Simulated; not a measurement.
# SiO2 (I2_12_12_1): bands and screening cutoff converge together, part 2 of 2

Wanted: the G0W0 gap of SiO2 (I2_12_12_1) over a grid of bands and cutoffs.

G0W0 on LDA, plane waves, PAW; PAW set soft_1. Known limits of the many-body steps: not at the basis limit.

So far. Step 6 (113 empty bands, screening to 150 eV): The G0W0 gap on the mesh is 8.331 eV.

### 7. 590 empty bands, screening to 150 eV

input.yaml reads:

```yaml
crystal:
  lattice:
    - [-2.0577, 2.21005, 7.7862]
    - [2.0577, -2.21005, 7.7862]
    - [2.0577, 2.21005, -7.7862]
  atoms:
    - { symbol: Si, position: [0.5607868973, 0.8107868973, 0.75] }
    - { symbol: Si, position: [0.9392131027, 0.6892131027, 0.25] }
    - { symbol: Si, position: [0.8127622467, 0.0627622467, 0.75] }
    - { symbol: Si, position: [0.6872377533, 0.4372377533, 0.25] }
    - { symbol: O, position: [0.7002343136, 0.367965519, 0.8113341253] }
    - { symbol: O, position: [0.0566313938, 0.8889001883, 0.6886658747] }
    - { symbol: O, position: [0.7997656864, 0.6110998117, 0.6677312054] }
    - { symbol: O, position: [0.4433686062, 0.132034481, 0.8322687946] }
    - { symbol: O, position: [0.25, 0.5792044113, 0.3292044113] }
    - { symbol: O, position: [0.75, 0.9207955887, 0.1707955887] }
    - { symbol: O, position: [0.5629544324, 0.75, 0.3129544324] }
    - { symbol: O, position: [0.9370455676, 0.25, 0.1870455676] }
kpoints:
  mp_grid: { grid: [4, 4, 4] }
hamiltonian:
  xc: lda
  pseudopotentials: { kind: paw, paw: { folder: soft_1 }, xc_functional: pbe }
scf:
  occupations: { method: fixed }
gw:
  n_empty_bands: 590
  ecut_chi: 150
  qp_bands: [v4, c4]
  qp_kpoints: band_edges
  screening: { model: contour_deformation }
```

On the command line:

```console
> dft run input.yaml --threads 3 --pin off --max-ram 92160MiB --backend cuda --events-out ev --progress --plain --runs-dir out --devices 1 --max-vram 13GiB
```

Numbers of over 12 decimals in the logs are rounded to 6 here.

What it wrote:

```text
GPUs: using 1 of 1 available (devices: 1).
[...]
GPU FFT provider: cuFFT
GPU libraries: cuBLAS 13.8.2, cuFFT 12.4.0, cuSOLVER 12.3.4
Crystal: 12 atoms, lattice volume = 141.635 Å³
Basis set: ecut = 420 eV, 2739 PW (Γ)
Bands: 44, of which v1, the nominal top of the filled ones, is band 32 counted from 1 (31 counted from 0)
Symmetry: 4 space group operations
[...]
k-points: 18 of 64 (time reversal used)
[...]
0    36     11.1313    -8.3367    -3.9808   -14.0630  0.8463    12.8969    12.8768  root
[...]
17    33      8.9631    -9.3644    -3.7105   -14.7124  0.8488    10.6163    10.6006  root
    17    34      9.6902    -9.4868    -3.7752   -14.9203  0.8491    11.3646    11.3486  root
    17    35     10.1046    -8.3649    -3.9248   -14.1147  0.8449    11.9511    11.9297  root
    17    36     10.5727    -7.1879    -3.9251   -12.8433  0.8522    12.3214    12.3030  root
[key lines of the parts left out:]
SCF converged after 9 iterations
Free energy (F): -6889.045908 eV
Fermi energy:    2.735069 eV
```

Wall time 1.8 min (1 × NVIDIA H100 80GB HBM3 (shared by 6 runs) with 3 threads of AMD EPYC 7R13 (Zen 3), shared host); peak memory 2.7 GiB; 3.3 min of CPU time.

The G0W0 gap on the mesh is 8.499 eV.

### 8. 1049 empty bands, screening to 220 eV

input.yaml: that of step 7 with these lines changed.

```diff
@@ -26,4 +26,4 @@
 gw:
-  n_empty_bands: 590
-  ecut_chi: 150
+  n_empty_bands: 1049
+  ecut_chi: 220
   qp_bands: [v4, c4]
```

What it wrote:

```text
GPUs: using 1 of 1 available (devices: 1).
[...]
GPU FFT provider: cuFFT
GPU libraries: cuBLAS 13.8.2, cuFFT 12.4.0, cuSOLVER 12.3.4
Crystal: 12 atoms, lattice volume = 141.635 Å³
Basis set: ecut = 420 eV, 2739 PW (Γ)
Bands: 44, of which v1, the nominal top of the filled ones, is band 32 counted from 1 (31 counted from 0)
Symmetry: 4 space group operations
[...]
k-points: 18 of 64 (time reversal used)
[...]
0    36     11.1313    -8.3367    -4.0662   -14.0630  0.8455    12.8094    12.7914  root
[...]
17    33      8.9631    -9.3644    -3.7975   -14.7124  0.8477    10.5274    10.5136  root
    17    34      9.6902    -9.4868    -3.8655   -14.9203  0.8479    11.2723    11.2582  root
    17    35     10.1046    -8.3649    -4.0021   -14.1147  0.8442    11.8717    11.8523  root
    17    36     10.5727    -7.1879    -3.9924   -12.8433  0.8518    12.2525    12.2357  root
[key lines of the parts left out:]
SCF converged after 9 iterations
Free energy (F): -6889.045908 eV
Fermi energy:    2.735069 eV
```

Elapsed: 3.4 min, on 1 × NVIDIA H100 80GB HBM3 (shared by 6 runs) with 3 threads; peak memory 5.3 GiB; 6.6 min of CPU time.

The G0W0 gap on the mesh is 8.593 eV.

### 9. 321 empty bands, screening to 300 eV

input.yaml: that of step 8 with these lines changed.

```diff
@@ -26,4 +26,4 @@
 gw:
-  n_empty_bands: 1049
-  ecut_chi: 220
+  n_empty_bands: 321
+  ecut_chi: 300
   qp_bands: [v4, c4]
```

What it wrote:

```text
GPUs: using 1 of 1 available (devices: 1).
[...]
GPU FFT provider: cuFFT
GPU libraries: cuBLAS 13.8.2, cuFFT 12.4.0, cuSOLVER 12.3.4
Crystal: 12 atoms, lattice volume = 141.635 Å³
Basis set: ecut = 420 eV, 2739 PW (Γ)
Bands: 44, of which v1, the nominal top of the filled ones, is band 32 counted from 1 (31 counted from 0)
Symmetry: 4 space group operations
[...]
k-points: 18 of 64 (time reversal used)
[...]
0    36     11.1313    -8.3367    -3.8541   -14.0630  0.8457    13.0268    13.0035  root
[...]
17    33      8.9631    -9.3644    -3.5835   -14.7124  0.8478    10.7456    10.7275  root
    17    34      9.6902    -9.4868    -3.6452   -14.9203  0.8480    11.4971    11.4785  root
    17    35     10.1046    -8.3649    -3.7976   -14.1147  0.8446    12.0813    12.0568  root
    17    36     10.5727    -7.1879    -3.7997   -12.8433  0.8522    12.4495    12.4283  root
[key lines of the parts left out:]
SCF converged after 9 iterations
Free energy (F): -6889.045908 eV
Fermi energy:    2.735069 eV
```

The job ended after 78 s (1 × NVIDIA H100 80GB HBM3 (shared by 6 runs) with 3 threads; peak memory 8.2 GiB).

The G0W0 gap on the mesh is 8.462 eV.

### 10. The grid

Start LDA, 4×4×4 mesh. Times are wall times on 1 × NVIDIA H100 80GB HBM3 (shared by 6 runs) with 3 threads of AMD EPYC 7R13 (Zen 3), shared host, good to a factor of about two.

| cutoff (eV) | plane waves at q = 0 | bands summed | gap (eV) | Σc valence (eV) | Σc conduction (eV) | time |
| --- | --- | --- | --- | --- | --- | --- |
| 50 | 121 | 145 | 8.293 | 4.65 | -3.51 | 28 s |
| 50 | 121 | 622 | 8.209 | 4.44 | -3.80 | 1.7 min |
| 100 | 325 | 353 | 8.345 | 4.47 | -3.63 | 70 s |
| 100 | 325 | 1703 | 8.360 | 4.32 | -3.77 | 7.9 min |
| 150 | 591 | 145 | 8.331 | 4.81 | -3.31 | 23 s |
| 150 | 591 | 622 | 8.499 | 4.26 | -3.69 | 1.8 min |
| 220 | 1051 | 1081 | 8.593 | 4.10 | -3.76 | 3.4 min |
| 300 | 1671 | 353 | 8.462 | 4.43 | -3.56 | 78 s |

### 11. Summary of results

| Quantity | Value |
| --- | --- |
| 145 bands, 50 eV | 8.293 eV |
| 622 bands, 50 eV | 8.209 eV |
| 353 bands, 100 eV | 8.345 eV |
| 1703 bands, 100 eV | 8.360 eV |
| 145 bands, 150 eV | 8.331 eV |
| 622 bands, 150 eV | 8.499 eV |
| 1081 bands, 220 eV | 8.593 eV |
| 353 bands, 300 eV | 8.462 eV |
| estimated limit along the diagonal | 8.72 eV |
| mesh and start | 4×4×4, LDA |

At 50 eV, going from 145 to 622 bands moves the gap by −0.08 eV. At 100 eV, going from 353 to 1703 bands moves the gap by +0.02 eV. At 150 eV, going from 145 to 622 bands moves the gap by +0.17 eV. At 145 bands, raising the cutoff from 50 to 150 eV moves it by +0.04 eV. At 622 bands, raising the cutoff from 50 to 150 eV moves it by +0.29 eV. At 353 bands, raising the cutoff from 100 to 300 eV moves it by +0.12 eV. Along the diagonal, where both rise together, the two highest rungs point to 8.72 eV. Gaps are over the mesh's points; an edge off the mesh would be missed. A low cutoff hides what high bands add, so a band series at one cutoff can look settled before the gap is.

[Paths, hosts, dates, memory and timing lines, banners, echoed tables and standing remarks are left out of the program output.]

[Logs are printed without paths, hosts, clocks, repeated set-up lines and the standing remarks that a program may print on its own settings, such as how far it seeks lower states.]

[Runs of the session that timed out or met a known fault of the program may be left out.]

[Cells called generated may have been cut or substituted from an entry of the Crystallography Open Database or the Materials Project.]

[Hosts, paths, dates, database ids (printed as entryN), source tags and the programs' standing remarks are cut or masked in the printed files.]
